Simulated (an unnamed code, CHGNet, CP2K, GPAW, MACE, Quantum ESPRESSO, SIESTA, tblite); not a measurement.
# How far do other methods lie from plane waves? Void in ZrH (64 atoms)

One geometry of void in ZrH (64 atoms) is solved by several programs and methods. How far do their forces lie from a plane-wave PBE run?

Results are calculated, not measured.

### Step 1. The cell

The cell holds 64 atoms (32 Zr and 32 H), with edges of 9.73, 9.73 and 9.90 Å. Recipe: P4_2/mmc (COD entry) ZrH (cell 3.243, 3.243, 4.948, 90, 90, 90), 3 x 3 x 2 conventional cells, the 4 Zr, 4 H nearest the centre removed; not relaxed, displaced by a Gaussian of 0.02 Å. Then every atom was moved at random, 0.03 Å r.m.s. a Cartesian component (hydrogen 0.6 of that). The density is 5.23 g/cm³.

### Step 2. The reference input

Quantum ESPRESSO 7.5: Kohn-Sham DFT, PBE, SSSP efficiency 1.3.0 pseudopotentials, plane waves. Its input, pw.in:

```
&control
  calculation = 'scf'
  pseudo_dir = './pseudo'
  outdir = './tmp'
  disk_io = 'none'
  tprnfor = .true.
  tstress = .true.
/
&system
  ibrav = 0
  nat = 64
  ntyp = 2
  ecutwfc = 45
  ecutrho = 360
  nosym = .true.
  occupations = 'smearing'
  smearing = 'fd'
  degauss = 0.003675
/
&electrons
  conv_thr = 3.2e-07
  electron_maxstep = 100
  mixing_beta = 0.2
  mixing_mode = 'local-TF'
  diagonalization = 'david'
/
ATOMIC_SPECIES
Zr 91.224 Zr.upf
H 1.008 H.upf
CELL_PARAMETERS angstrom
9.72840 0.00000 0.00000
0.00000 9.72840 0.00000
0.00000 0.00000 9.89600
ATOMIC_POSITIONS crystal
Zr 0.00108 0.15860 0.00074
Zr 0.17021 0.00510 0.24977
H 0.99916 0.99909 0.37764
H 0.99966 0.00076 0.12661
[... 58 atom lines left out ...]
Zr 0.82648 0.67469 0.75467
H 0.67124 0.66921 0.87658
K_POINTS gamma
```

```console
$ OMP_NUM_THREADS=1 mpirun -np 2 pw.x -in pw.in > output.txt
```

Elapsed: 2.5 min, on 2 MPI ranks of Arm Neoverse V1, shared host; peak memory 2 GiB; 5 min of CPU time.

It converged with an r.m.s. force component of 0.39 eV/Å and a pressure of -1.5 GPa.

### Step 3. What was run beside it

- CHGNet: machine-learned potential, published weights.
- CP2K 2026.2: Gaussian basis with GTH pseudopotentials and a plane-wave density; labels give functional, basis (MOLOPT sets; SR short-range, UZH the newer set with its own potentials), grid cutoff/relative cutoff and solver (OT: orbital transformation; TRS4, TC2, SIGN: linear-scaling purification with its sparsity filter), or its built-in tight binding.
- MACE: machine-learned potential, published weights.
- Quantum ESPRESSO 7.5: plane waves; labels (QE) give functional, pseudopotential set and cutoffs of waves/density.
- SIESTA 5.4.2: numerical atomic orbitals, whose automatically made sets are far from complete, with PseudoDojo norm-conserving potentials that we converted to its format (checked against plane waves on the same files for H, C, O, Si, Ge and Ca alone); labels give functional, basis size, energy shift and mesh cutoff.
- tblite 0.8.0: extended tight binding, driven from Python.

All use the same cell and atoms, and the electronic-structure runs the same k-mesh.

### Step 4. Side by side

Differences are against the reference: forces as r.m.s. over components, share as that over the reference's r.m.s. force, slope as the fitted ratio of a run's forces to the reference's.

| run | Δ force, r.m.s. (meV/Å) | share (%) | slope | Δ pressure (GPa) | cores | CPU time | memory (GiB) |
| --- | --- | --- | --- | --- | --- | --- | --- |
| reference | - | - | - | - | 2 | 5 min | 2.0 |
| CHGNet r2SCAN potential | 273 | 70.6 | 0.323 | -0.789 | 1 | - | - |
| CP2K LDA, DZVP-MOLOPT-SR, 600/50 Ry, diagonalisation | 56.4 | 14.6 | 0.943 | -5.63 | 2 | - | - |
| CP2K PBE+D3, DZVP-MOLOPT-SR, 600/50 Ry, diagonalisation | 18.6 | 4.79 | 0.999 | -3.54 | 2 | - | - |
| CP2K PBE, DZVP-MOLOPT-SR, 300/50 Ry, diagonalisation (coarse) | 14.0 | 3.61 | 1.004 | -0.505 | 2 | - | - |
| CP2K PBE, DZVP-MOLOPT-SR, 420/50 Ry, diagonalisation (coarse) | 13.9 | 3.6 | 1.003 | -0.505 | 2 | - | - |
| CP2K PBE, DZVP-MOLOPT-SR, 600/30 Ry, diagonalisation (coarse) | 14.5 | 3.74 | 0.999 | -0.504 | 2 | - | - |
| CP2K PBE, DZVP-MOLOPT-SR, 600/50 Ry, diagonalisation | 13.9 | 3.60 | 1.003 | -0.505 | 2 | - | - |
| CP2K PBE, SZV-MOLOPT-SR, 600/50 Ry, diagonalisation (coarse) | 208 | 53.8 | 0.839 | -7.36 | 1 | - | - |
| CP2K PBE, TZV2P-MOLOPT (SR for Zr), 600/50 Ry, diagonalisation | 4.71 | 1.22 | 1.005 | 0.065 | 4 | - | - |
| CP2K r2SCAN, SCAN potentials, DZVP-UZH(SCAN), 800/50 Ry, diagonalisation | 41.6 | 10.8 | 1.072 | 0.792 | 4 | - | - |
| MACE MP-0b2 small potential | 204 | 52.7 | 0.775 | 2.97 | 1 | - | - |
| MACE MP-0b3 medium potential | 182 | 47.1 | 0.743 | 1.27 | 1 | - | - |
| QE PBE, gbrv-1.5, 40/200 Ry | 0.832 | 0.215 | 0.999 | 0.0533 | 2 | 3.4 min | 0.96 |
| QE PBE, sg15-1.2, 60/240 Ry (coarse) | 1.79 | 0.462 | 1.002 | 0.0203 | 4 | 7.5 min | 1.1 |
| SIESTA PBE, DZP, shift 0.01 Ry, mesh 200 Ry | 14.5 | 3.75 | 1.015 | -1.57 | 1 | - | - |
| SIESTA PBE, DZP, shift 0.01 Ry, mesh 300 Ry | 14.4 | 3.72 | 1.015 | -1.56 | 2 | - | - |
| SIESTA PBE, DZP, shift 0.02 Ry, mesh 300 Ry | 33.9 | 8.76 | 0.962 | -3.69 | 1 | - | - |
| SIESTA PBE, SZP, shift 0.01 Ry, mesh 300 Ry (coarse) | 45.5 | 11.8 | 1.056 | -0.576 | 1 | - | - |
| SIESTA PBEsol, DZP, shift 0.01 Ry, mesh 300 Ry | 34.9 | 9.01 | 0.987 | -4.70 | 2 | - | - |
| tblite GFN1-xTB | 268 | 69.3 | 0.655 | 12.6 | 1 | - | - |

Rows marked coarse were listed beforehand as settings not expected to be converged; some can still land near the reference.

Runs without a result: GPAW PBE, LCAO dzp, h 0.2 Å (cut off at its time limit); CP2K GFN1-xTB, diagonalisation (not converged); GPAW PBE, LCAO szp(dzp), h 0.2 Å (cut off at its time limit); GPAW PBE, LCAO dzp, h 0.2 Å, other mixer settings (cut off at its time limit); GPAW PBE, LCAO dzp, h 0.22 Å (cut off at its time limit).

CPU time is summed over cores on shared hosts, so it is rough.

### Step 5. Findings

Forces lie from 0.21 % (QE PBE, gbrv-1.5, 40/200 Ry) to 71 % (CHGNet r2SCAN potential) of the reference's r.m.s. force of 0.39 eV/Å away from it. Other PBE runs on plane waves or a grid: QE PBE, gbrv-1.5, 40/200 Ry 0.21 % of the r.m.s. force; the reference has errors of its own, so differences under a few per cent don't tell which side is nearer the exact PBE result. The PBE runs in local orbitals, coarse settings apart, differ by 1.2 % (CP2K PBE, TZV2P-MOLOPT (SR for Zr), 600/50 Ry, diagonalisation) to 8.8 % (SIESTA PBE, DZP, shift 0.02 Ry, mesh 300 Ry); basis, grid and potentials can all enter. Tight binding differs by 69 % (tblite GFN1-xTB); it is another model, with fitted parameters of its own, and the xTB methods hold dispersion.

Machine-learned potentials differ by 47 % (MACE MP-0b3 medium potential) to 71 % (CHGNet r2SCAN potential); they were trained on other programs' data, some at another functional. The reference samples few k-points for this cell, and its sampling error, which other DFT runs on the same mesh share, can be part of so large a difference. Among those trained on PBE data the slope goes as low as 0.74, with a correlation of 0.88, so directions differ as well as sizes. Rows with another functional or a dispersion term differ by 4.8 % (CP2K PBE+D3, DZVP-MOLOPT-SR, 600/50 Ry, diagonalisation) to 15 % (CP2K LDA, DZVP-MOLOPT-SR, 600/50 Ry, diagonalisation), which mixes the change of model with differences of basis and potentials, some of them made for another functional. Runs with settings chosen to be coarse differ by 0.46 % (QE PBE, sg15-1.2, 60/240 Ry) to 54 % (CP2K PBE, SZV-MOLOPT-SR, 600/50 Ry, diagonalisation), their programs' other errors included. From CP2K PBE, DZVP-MOLOPT-SR, 300/50 Ry, diagonalisation to the finer CP2K PBE, DZVP-MOLOPT-SR, 600/50 Ry, diagonalisation the share goes from 3.61 to 3.60 %, so the grid isn't what parts these runs from the reference. From SIESTA PBE, DZP, shift 0.01 Ry, mesh 200 Ry to the finer SIESTA PBE, DZP, shift 0.01 Ry, mesh 300 Ry the share goes from 3.75 to 3.72 %, so the grid isn't what parts these runs from the reference. Pressures at PBE, coarse settings apart, lie -3.69 to +0.07 GPa from the reference's.

Caveats: Periodic xTB results under one method name differ between programs and library versions. The reference's pressure holds the uncorrected Pulay stress of its 45 Ry basis, so small pressure differences may be the reference's own error. Machine-learned potentials mimic data converged in k, so the reference's own k-point error enters their differences. The runs have no spin polarisation, so any moments at edges, vacancies or dangling bonds can't form. The electronic-structure runs sample only Γ, in a cell whose shortest periodic width is 10 Å, which is coarse for a cell with partly filled levels. The reference's pressure of -1.5 GPa reflects the volume that the recipe set, positions that aren't this level's minimum and the coarse k-sampling. The reference's 45/360 Ry lie under the cutoffs that SSSP recommends for H (60/480 Ry). Where levels are smeared, the DFT runs use Fermi–Dirac occupations at 580 K (0.05 eV), and energies are free energies. The atoms were displaced at random, and shares hang on the size of the forces that this gives. The reference's cutoffs and mesh weren't converged further here.

[Logs are printed without paths, hosts, clocks, repeated set-up lines and the standing remarks that a program may print on its own settings, such as how far it seeks lower states.]

[Hosts, paths, dates, database ids (printed as entryN), source tags and the programs' standing remarks are cut or masked in the printed files.]

[Cells were taken only where this reference lay near another plane-wave run.]
